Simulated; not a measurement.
# LiCl (Fm-3m):H_i (+1), local modes and isotope shifts

Which modes are local to H_i in LiCl (Fm-3m), and how do they shift with mass?

Method: plane-wave PAW DFT, PBE; finite-displacement force constants among the atoms nearest to a defect, the others at rest; PAW set soft_1.

## (1) Starting point

The cell holds 55 atoms: 27 Li, 27 Cl and 1 H. Cell: a = 10.923 Å, b = 10.923 Å, c = 10.923 Å, α = 60.0°, β = 60.0°, γ = 60.0°. It derives from LiCl (space group Fm-3m). Nearest the centre at fractional (0.417, 0.583, 0.583): Cl28 at 1.11 Å, H55 at 1.28 Å, Li35 at 1.62 Å, Cl34 at 2.62 Å, Cl16 at 2.90 Å, Cl30 at 2.90 Å, Cl12 at 2.95 Å, Li33 at 2.97 Å. The cell carries charge +1.

The cell's shortest repeat is 10.9 Å.

## (2) Vibrational modes, charge +1

Displacing only the atoms next to the defect is far cheaper than the whole cell and serves for modes that stay there; each atom costs up to six self-consistent solves.

The 5 atoms nearest to the defect's light atom are displaced in turn, the others stay at rest.

phon.qp1/input.yaml reads:

```yaml
crystal:
  lattice:
    - [0.0, 7.72382158, 7.72382158]
    - [7.72382158, 0.0, 7.72382158]
    - [7.72382158, 7.72382158, 0.0]
  atoms:
    - { symbol: Li, position: [-0.00127173498, -0.00121704556, 0.00149479628] }
    - { symbol: Cl, position: [0.16599610608, 0.16447961261, 0.16882472575] }
    - { symbol: Li, position: [-0.00027059245, -0.00316823285, 0.33779423277] }
    - { symbol: Cl, position: [0.16966268882, 0.16030728195, 0.50389574925] }
    - { symbol: Li, position: [-0.00549510492, 0.00186428714, 0.66690486855] }
    - { symbol: Cl, position: [0.16127314575, 0.16552741832, 0.83893517505] }
    - { symbol: Li, position: [-0.00129430068, 0.33208915002, 0.00152525641] }
    - { symbol: Cl, position: [0.16664839261, 0.49759640973, 0.16941853085] }
    - { symbol: Li, position: [0.00287339328, 0.32914110532, 0.33624150977] }
    - { symbol: Cl, position: [0.1697875398, 0.49736290142, 0.50384238012] }
    - { symbol: Li, position: [-0.00233197848, 0.3341464493, 0.66521258831] }
    - { symbol: Cl, position: [0.16148614667, 0.49585180001, 0.83873429507] }
    - { symbol: Li, position: [-0.00125879188, 0.66553309916, 0.00147763714] }
    - { symbol: Cl, position: [0.16603403048, 0.831919485, 0.16881365459] }
    - { symbol: Li, position: [0.0029524483, 0.66303053883, 0.33614429174] }
    - { symbol: Cl, position: [0.16161355607, 0.83255778056, 0.50452978135] }
    - { symbol: Li, position: [-0.00547197953, 0.66800835586, 0.6668304384] }
    - { symbol: Cl, position: [0.16154951258, 0.83500211615, 0.83868883622] }
    - { symbol: Li, position: [0.33497339341, -0.00316750196, 0.00255499373] }
    - { symbol: Cl, position: [0.50110716314, 0.16032126959, 0.17243284747] }
    - { symbol: Li, position: [0.32457243321, 0.00584679156, 0.32739784637] }
    - { symbol: Cl, position: [0.49871220338, 0.1655607295, 0.50157872343] }
    - { symbol: Li, position: [0.3184871023, 0.00989319697, 0.68173734977] }
    - { symbol: Cl, position: [0.49638086645, 0.17074970597, 0.83042644772] }
    - { symbol: Li, position: [0.3334166915, 0.32915572466, 0.00567444448] }
    - { symbol: Cl, position: [0.50100294076, 0.49738068772, 0.17255590504] }
    - { symbol: Li, position: [0.33310427567, 0.33109800817, 0.33590837015] }
    - { symbol: Cl, position: [0.49865677956, 0.52312664393, 0.50157190041] }
    - { symbol: Li, position: [0.3187728205, 0.32131839258, 0.68146003189] }
    - { symbol: Cl, position: [0.49566612705, 0.49847231329, 0.83867892403] }
    - { symbol: Li, position: [0.33334078479, 0.66306300823, 0.00567427093] }
    - { symbol: Cl, position: [0.50174918862, 0.83257561329, 0.16441348507] }
    - { symbol: Li, position: [0.3247971875, 0.67332580244, 0.32760154173] }
    - { symbol: Cl, position: [0.49877868484, 0.80814369078, 0.5014499115] }
    - { symbol: Li, position: [0.29328959389, 0.66529368896, 0.70676795534] }
    - { symbol: Cl, position: [0.49633991645, 0.83363690093, 0.83055787632] }
    - { symbol: Li, position: [0.66409600672, 0.00190271496, -0.00275095064] }
    - { symbol: Cl, position: [0.83613470714, 0.16553343588, 0.16407034623] }
    - { symbol: Li, position: [0.67891015892, 0.0099105277, 0.32131217971] }
    - { symbol: Cl, position: [0.82764638071, 0.17070088428, 0.49922321848] }
    - { symbol: Li, position: [0.66434041533, -0.00014518503, 0.66716595924] }
    - { symbol: Cl, position: [0.83138377871, 0.16660218211, 0.83417547197] }
    - { symbol: Li, position: [0.66242647336, 0.33413517185, 0.00046572761] }
    - { symbol: Cl, position: [0.83595546692, 0.49588163667, 0.16426698601] }
    - { symbol: Li, position: [0.67860494742, 0.32135483139, 0.32164168998] }
    - { symbol: Cl, position: [0.83590109208, 0.49850956219, 0.49844780645] }
    - { symbol: Li, position: [0.67259692284, 0.32550327016, 0.67542348164] }
    - { symbol: Cl, position: [0.83136979237, 0.49906761693, 0.83421841963] }
    - { symbol: Li, position: [0.66401964017, 0.66801007086, -0.00264847006] }
    - { symbol: Cl, position: [0.83598286309, 0.8350409324, 0.16426146657] }
    - { symbol: Li, position: [0.70407439006, 0.66539566587, 0.29605526356] }
    - { symbol: Cl, position: [0.8277646628, 0.83363889527, 0.49913556202] }
    - { symbol: Li, position: [0.67280486224, 0.65761501423, 0.67562582207] }
    - { symbol: Cl, position: [0.83079169491, 0.83341361028, 0.83357900773] }
    - { symbol: H, position: [0.49884235244, 0.66623427388, 0.5015210415] }
  host:
    repeats: [3, 3, 3]
    atoms:
      - { symbol: Li, position: [0.0, 0.0, 0.0] }
      - { symbol: Cl, position: [0.5, 0.5, 0.5] }
total_charge: 1
basis:
  ecutwfc: 420
  xc_grid: 2
hamiltonian:
  xc: pbe
  pseudopotentials: { kind: paw, paw: { folder: soft_1 } }
kpoints:
  mp_grid: { grid: [1, 1, 1] }
scf:
  occupations: { method: fermi_dirac, width: 0.01 }
  max_iter: 60
output: {}
checkpoint:
  read: "../qp1.relax_smeared.run"
  write: "../phon.qp1.run"
  compress: false
  write_wavefunctions: false
  write_every: 100000
phonons:
  supercell: [1, 1, 1]
  displaced_sites: [27, 33, 34, 50, 54]
```

On the command line:

```bash
dft run input.yaml --threads 4 --pin off --max-ram 7536MiB --backend cpu --events-out ev --progress --plain --runs-dir out
```

Numbers of over 12 decimals in the logs are rounded to 6 here.

What it wrote:

```text
[... repeated set-up lines and file paths are left out, and long positions are rounded to six places ...]
Engine: dft, aarch64-unknown-linux-gnu
Pseudopotentials: kind: paw
Pseudopotential: Li, paw, valence charge 3, recommended cutoff 420 eV (normal), soft_1/Li.paw
Pseudopotential: Cl, paw, valence charge 7, recommended cutoff 420 eV (normal), soft_1/Cl.paw
Pseudopotential: H, paw, valence charge 1, recommended cutoff 420 eV (normal), soft_1/H.paw
Functional definition: PBE
  parameter kappa = 0.804
  parameter beta = 0.066725
  exchange = pbe_x(kappa = kappa, mu = beta*pi^2/3)
  correlation = pbe_c(beta = beta)
Crystal: 55 atoms, lattice volume = 921.567 Å³
Basis set: ecut = 420 eV, 18053 PW (Γ), exchange–correlation on 150×150×150 points (8 copies of the dense FFT grid, shifted against one another)
Bands: 190, of which v1, the nominal top of the filled ones, is band 135 counted from 1 (134 counted from 0)
Symmetry: 1 space group operations
k-points: 1
Non-local potential: Li, projectors of the file, l = 0: 3, l = 1: 2, l = 2: 1
Non-local potential: Cl, projectors of the file, l = 0: 2, l = 1: 2, l = 2: 1
Non-local potential: H, projectors of the file, l = 0: 2, l = 1: 1
PAW form: soft (Blöchl's): semilocal exchange-correlation on the pseudo side does not see the compensation charge
PAW one-centre angular grid: Li, 110 points (default); XC on 96 Gauss nodes
PAW one-centre angular grid: Cl, 110 points (default); XC on 64 Gauss nodes
PAW one-centre angular grid: H, 110 points (default); XC on 64 Gauss nodes
Initial density: read from a saved state, or passed on in memory by an earlier SCF of this step, an earlier step, the calling program or the single point that the run made first
Stability of the state it starts from, as read at its close in the unpolarized treatment: not read negative (Ritz values of 1 − χ₀K, real part plus size of imaginary part, from 1.0 to 1.8, by its mixing steps under no symmetry)
Initial wavefunctions: those read from a saved state, or passed on in memory by an earlier step or the calling program
Functional: x = pbe(κ = 0.804, μ = 0.219515), c = pbe(β = 0.066725)
iter 1 solved again at ethr=1.35e-12 eV; its pass at ethr=3.10e-3 eV (dr2=3.64e-9 eV) is discarded
SCF iter   1: F=—  HF=-34788.824539 eV  |F-HF|=—  |Δ(HF+E_count)|=         —  Δρ=6.35e-7  dr2=3.65e-9  ethr=1.35e-12  ⟨swp⟩=2.0  Hψ=529  notcnv=0
preconditioner: auto → Resta (q_TF=auto, 2.223 Å⁻¹)  ε∞=2.9  [insulator: Δε(μ)=5.705 eV  Ē_g=12.902 eV  σ=0.010 eV  W_gap=1.00  n_scr=168 (ndim 8)  ℏωp=18.0 eV  f_vac=0.000  D(μ)=0.00/eV (n_scr^D=0)  ε∞_Penn≈2.9]
SCF iter   2: F=—  HF=-34788.824539 eV  |F-HF|=—  |Δ(HF+E_count)|=   2.35e-9  Δρ=3.77e-7  dr2=1.30e-9  ethr=1.35e-12  ⟨swp⟩=2.0  Hψ=229  notcnv=0
SCF iter   3: F=—  HF=-34788.824539 eV  |F-HF|=—  |Δ(HF+E_count)|=   1.78e-9  Δρ=6.89e-8  dr2=6.60e-11  ethr=1.00e-12  ⟨swp⟩=2.0  Hψ=260  notcnv=0
SCF iter   4: F=-34788.824539 eV  HF=-34788.824539 eV  |F-HF|=0.00e0  |Δ(HF+E_count)|=  5.82e-11  Δρ=1.58e-8  dr2=3.98e-12  ethr=1.00e-12  ⟨swp⟩=4.0  Hψ=545  notcnv=0
SCF 1 converged in 4 iterations: F = -34788.824539 eV  dr2 = 3.98e-12
[...]
SCF 2 converged in 7 iterations: F = -34788.824537 eV  dr2 = 1.00e-12
[...]
SCF 3 converged in 6 iterations: F = -34788.824525 eV  dr2 = 2.03e-12
[...]
SCF 4 converged in 7 iterations: F = -34788.824538 eV  dr2 = 7.65e-13
[...]
SCF 5 converged in 6 iterations: F = -34788.824535 eV  dr2 = 1.98e-12
[...]
SCF 6 converged in 7 iterations: F = -34788.824524 eV  dr2 = 1.01e-12
[...]
SCF 7 converged in 6 iterations: F = -34788.824538 eV  dr2 = 2.46e-12
[...]
SCF 8 converged in 7 iterations: F = -34788.824521 eV  dr2 = 1.42e-12
[...]
SCF 9 converged in 8 iterations: F = -34788.824523 eV  dr2 = 1.68e-12
[...]
SCF 10 converged in 6 iterations: F = -34788.824536 eV  dr2 = 5.64e-12
[...]
SCF 11 converged in 7 iterations: F = -34788.824528 eV  dr2 = 3.04e-12
[...]
SCF 12 converged in 7 iterations: F = -34788.824527 eV  dr2 = 1.27e-12
[...]
SCF 13 converged in 8 iterations: F = -34788.824517 eV  dr2 = 1.80e-12
[...]
SCF 14 converged in 7 iterations: F = -34788.824542 eV  dr2 = 2.03e-12
[...]
SCF 27 converged in 6 iterations: F = -34788.824541 eV  dr2 = 2.14e-12
[...]
SCF 28 converged in 7 iterations: F = -34788.824538 eV  dr2 = 7.66e-13
[...]
SCF 29 converged in 5 iterations: F = -34788.824536 eV  dr2 = 5.22e-12
[...]
SCF 30 converged in 7 iterations: F = -34788.824535 eV  dr2 = 1.07e-12
[...]
SCF 31 converged in 5 iterations: F = -34788.824527 eV  dr2 = 5.49e-12
SCF converged after 4 iterations
Free energy (F): -34788.824539 eV
Harris-Foulkes:  -34788.824539 eV  (|F-HF|=0.00e0)
Internal energy: -34788.824539 eV  (E = F + TS)
E sigma→0 (E₀):  -34788.824539 eV
Fermi energy:    4.504312 eV
--- Per-component energies (eV) ---
  E_band       = -2812.747070
  E_kinetic    = 4599.289618
  E_local      = -8960.313572  (includes V_loc(G=0)·N_el)
  E_nonlocal   = 310.221713
  E_hartree    = 2642.987158
  E_xc         = -3169.953584
  E_vxc        = -3492.205598  (∫ρ·V_xc dr)
  E_paw        = -18450.216576  (= ΣΔE_a)
  E_vpaw       = -555.722413  (= ΣTr[D̂ρ^β])
  E_aug_tail   = 0.008901  (compensation charges beyond the density's cutoff)
  E_ewald      = -11760.848198
  E_smearing   = -0.000000  (= −TS)
  E_closure    = 0.000000  (closes the sum)
  E_deformation_potential = 11.264114  (in the stress; not in F)
  Σ components = -34788.824539   (vs F -34788.824539, Δ=0.00e0)
--- Forces (eV/Å), atoms counted from 1 ---
  atom   1  Li     0.00068160     0.00005121     0.00040290
  atom   2  Cl    -0.00168265     0.00158308    -0.00137762
  [... 9 atoms left out ...]
  atom  12  Cl    -0.00252216    -0.00019589     0.00066402
  [... 3 atoms left out ...]
  atom  16  Cl    -0.00153339     0.00240519     0.00411286
  [... 11 atoms left out ...]
  atom  28  Cl    -0.00040565     0.00148540     0.00202730
  atom  29  Li     0.00345927    -0.00022206    -0.00188959
  atom  30  Cl    -0.00349809    -0.00385510     0.00471538
  [... 2 atoms left out ...]
  atom  33  Li    -0.00058833    -0.00210616    -0.00025886
  atom  34  Cl     0.00836514     0.00111343     0.00842355
  atom  35  Li     0.00228527     0.00059862    -0.00279617
  [... 11 atoms left out ...]
  atom  47  Li     0.00010034     0.00204556     0.00014369
  [... 7 atoms left out ...]
  atom  55  H     -0.00676436    -0.00168147    -0.00876941
  max |Σ_I F_I| component: 1.48e-6 eV/Å
--- Band table (eV) ---
  k-point 0: bands = ["-42.0135", "-42.0131", "-41.9707", "-41.9704", [... 182 left out ...] "11.8691", "11.9691", "11.9768", "12.0233"]
--- Phonons: 30 displaced members + reference (amplitude 0.0025 Å, Σ member SCF iterations 205) ---
  symmetry images taken by strict's conditions (phonons.symmetry_images: auto; settled by no image being taken that strict refuses)
  force constants formed among 5 of 55 sites (Cl 27, Cl 33, Li 34, Li 50, H 54); the other 50 at rest. The modes move the named sites alone.
  the frequencies, the zero-point energy and the sums are of the block with the acoustic sum rule laid on its rows. Row sums over every site: 2.3e-4 eV/Å² at the most
  transpose residual: 5.2e-5 eV/Å²
  largest component of a force at the reference: 8.8e-3 eV/Å on a named site, 5.5e-3 eV/Å on a site at rest
  frequencies among the named sites at Γ of the cell (cm⁻¹): 67.96 107.05 113.35 116.00 121.16 160.24 161.22 288.08 288.71 306.93 331.49 342.20 727.56 943.73 962.15
  unstable modes among the named sites: 0
  frequencies as built, with no sum rule (cm⁻¹): 67.95 107.05 113.35 115.99 121.16 160.24 161.22 288.08 288.73 306.94 331.49 342.20 727.56 943.74 962.14
  zero-point energy: 0.312305 eV/cell   skipped modes (ω ≤ 0): 0
  not written: the harmonic force-constant file, the file of eigenvectors (these modes' are written with the force constants), the density of states and the dispersion, which are of every site
```

Run time: 3.3 min. Hardware: 4 threads of Arm Neoverse N1, shared host; peak memory 0.96 GiB.

Frequencies (cm⁻¹): 68, 107, 113, 116, 121, 160, 161, 288, 289, 307, 331, 342, 728, 944, 962.

The highest modes, neighbours within 0.3 cm⁻¹ together, with the atoms that hold the largest share of the mass-weighted motion:

```
mode (cm⁻¹)  modes   mostly on  share
        962      1         H55   0.95
        944      1         H55   0.98
        728      1         H55   0.98
        342      1  2 Cl atoms   0.92
        331      1  2 Li atoms   0.92
        307      1  2 Li atoms   1.00
        289      1  2 Li atoms   0.96
        288      1  2 Li atoms   0.98
        161      1  2 Li atoms   0.99
        160      1  2 Li atoms   1.00
        121      1  2 Cl atoms   0.98
        116      1  2 Cl atoms   1.00
```

Displacements in the mode at 962 cm⁻¹, the longest set to 1:

```csv
atom,x,y,z
H55,0.70,0.00,0.71
Li51,0.03,0.00,0.03
Li35,0.03,0.00,0.03
```

The same force constants with one atom's mass changed (harmonic; one of equivalent atoms and modes; a selection: the three modes with most weight on each atom were tried, and rows pass where the shift fits the atom's share). 0.113 u is the muon, whose zero-point motion makes the harmonic value poor.

| atom | mass (u) | new mass (u) | mode (cm⁻¹) | with the new mass (cm⁻¹) | old over new |
| --- | --- | --- | --- | --- | --- |
| Cl28 | 35.450 | 36.966 | 121 | 120 | 1.010 |
| Cl28 | 35.450 | 36.966 | 116 | 115 | 1.010 |
| Cl34 | 35.450 | 36.966 | 107 | 106 | 1.012 |
| Cl34 | 35.450 | 36.966 | 68 | 67 | 1.010 |
| H55 | 1.008 | 0.113 | 962 | 2813 | 0.342 |
| H55 | 1.008 | 0.113 | 944 | 2789 | 0.338 |
| H55 | 1.008 | 0.113 | 728 | 2152 | 0.338 |
| H55 | 1.008 | 2.014 | 962 | 697 | 1.381 |
| H55 | 1.008 | 2.014 | 944 | 675 | 1.398 |
| H55 | 1.008 | 2.014 | 728 | 520 | 1.400 |
| H55 | 1.008 | 3.016 | 962 | 584 | 1.648 |
| H55 | 1.008 | 3.016 | 944 | 558 | 1.690 |
| H55 | 1.008 | 3.016 | 728 | 429 | 1.696 |

## (3) Outcome

| Property | Result |
| --- | --- |
| atoms displaced | 5 |
| highest modes | 962, 944, 728, 342 cm⁻¹ |
| highest mode lies on | H55, share 0.95 |

What this shows: The highest mode among the displaced atoms lies at 962 cm⁻¹, with a share of 0.95 on H55. More than 3 % above the host's highest zone-centre mode (383 cm⁻¹, from a linear-response run of the host's unit cell, which may be at another functional or a lower cutoff, so it is good to some per cent) lie 962 cm⁻¹ (H55), 944 cm⁻¹ (H55), 728 cm⁻¹ (H55). A mode above the host's spectrum can't spread into the crystal, and holding atoms can only lower the highest mode, so that one is local unless the host has higher modes off the zone centre. In the relaxed cell the nearest neighbours of H55 are Cl34 at 1.55 Å, Cl28 at 1.56 Å and Li51 at 2.24 Å. Deuterium moves the 962 cm⁻¹ mode to 697 cm⁻¹, a ratio of 1.381 against √2 = 1.414 for a hydrogen on a fixed wall. Limits: harmonic modes at zero temperature, the far atoms held, one cell of 55 atoms sampled at the zone centre, and PBE's own bond lengths, which move frequencies by a few per cent.

[Logs are printed without paths, hosts, clocks, repeated set-up lines and the standing remarks that a program may print on its own settings, such as how far it seeks lower states.]

[Hosts, paths, dates, database ids (printed as entryN), source tags and the programs' standing remarks are cut or masked in the printed files.]

[For some hosts the program warned that the k-mesh of the response run may be too coarse for force constants and the static dielectric constant; such warnings are not shown here.]
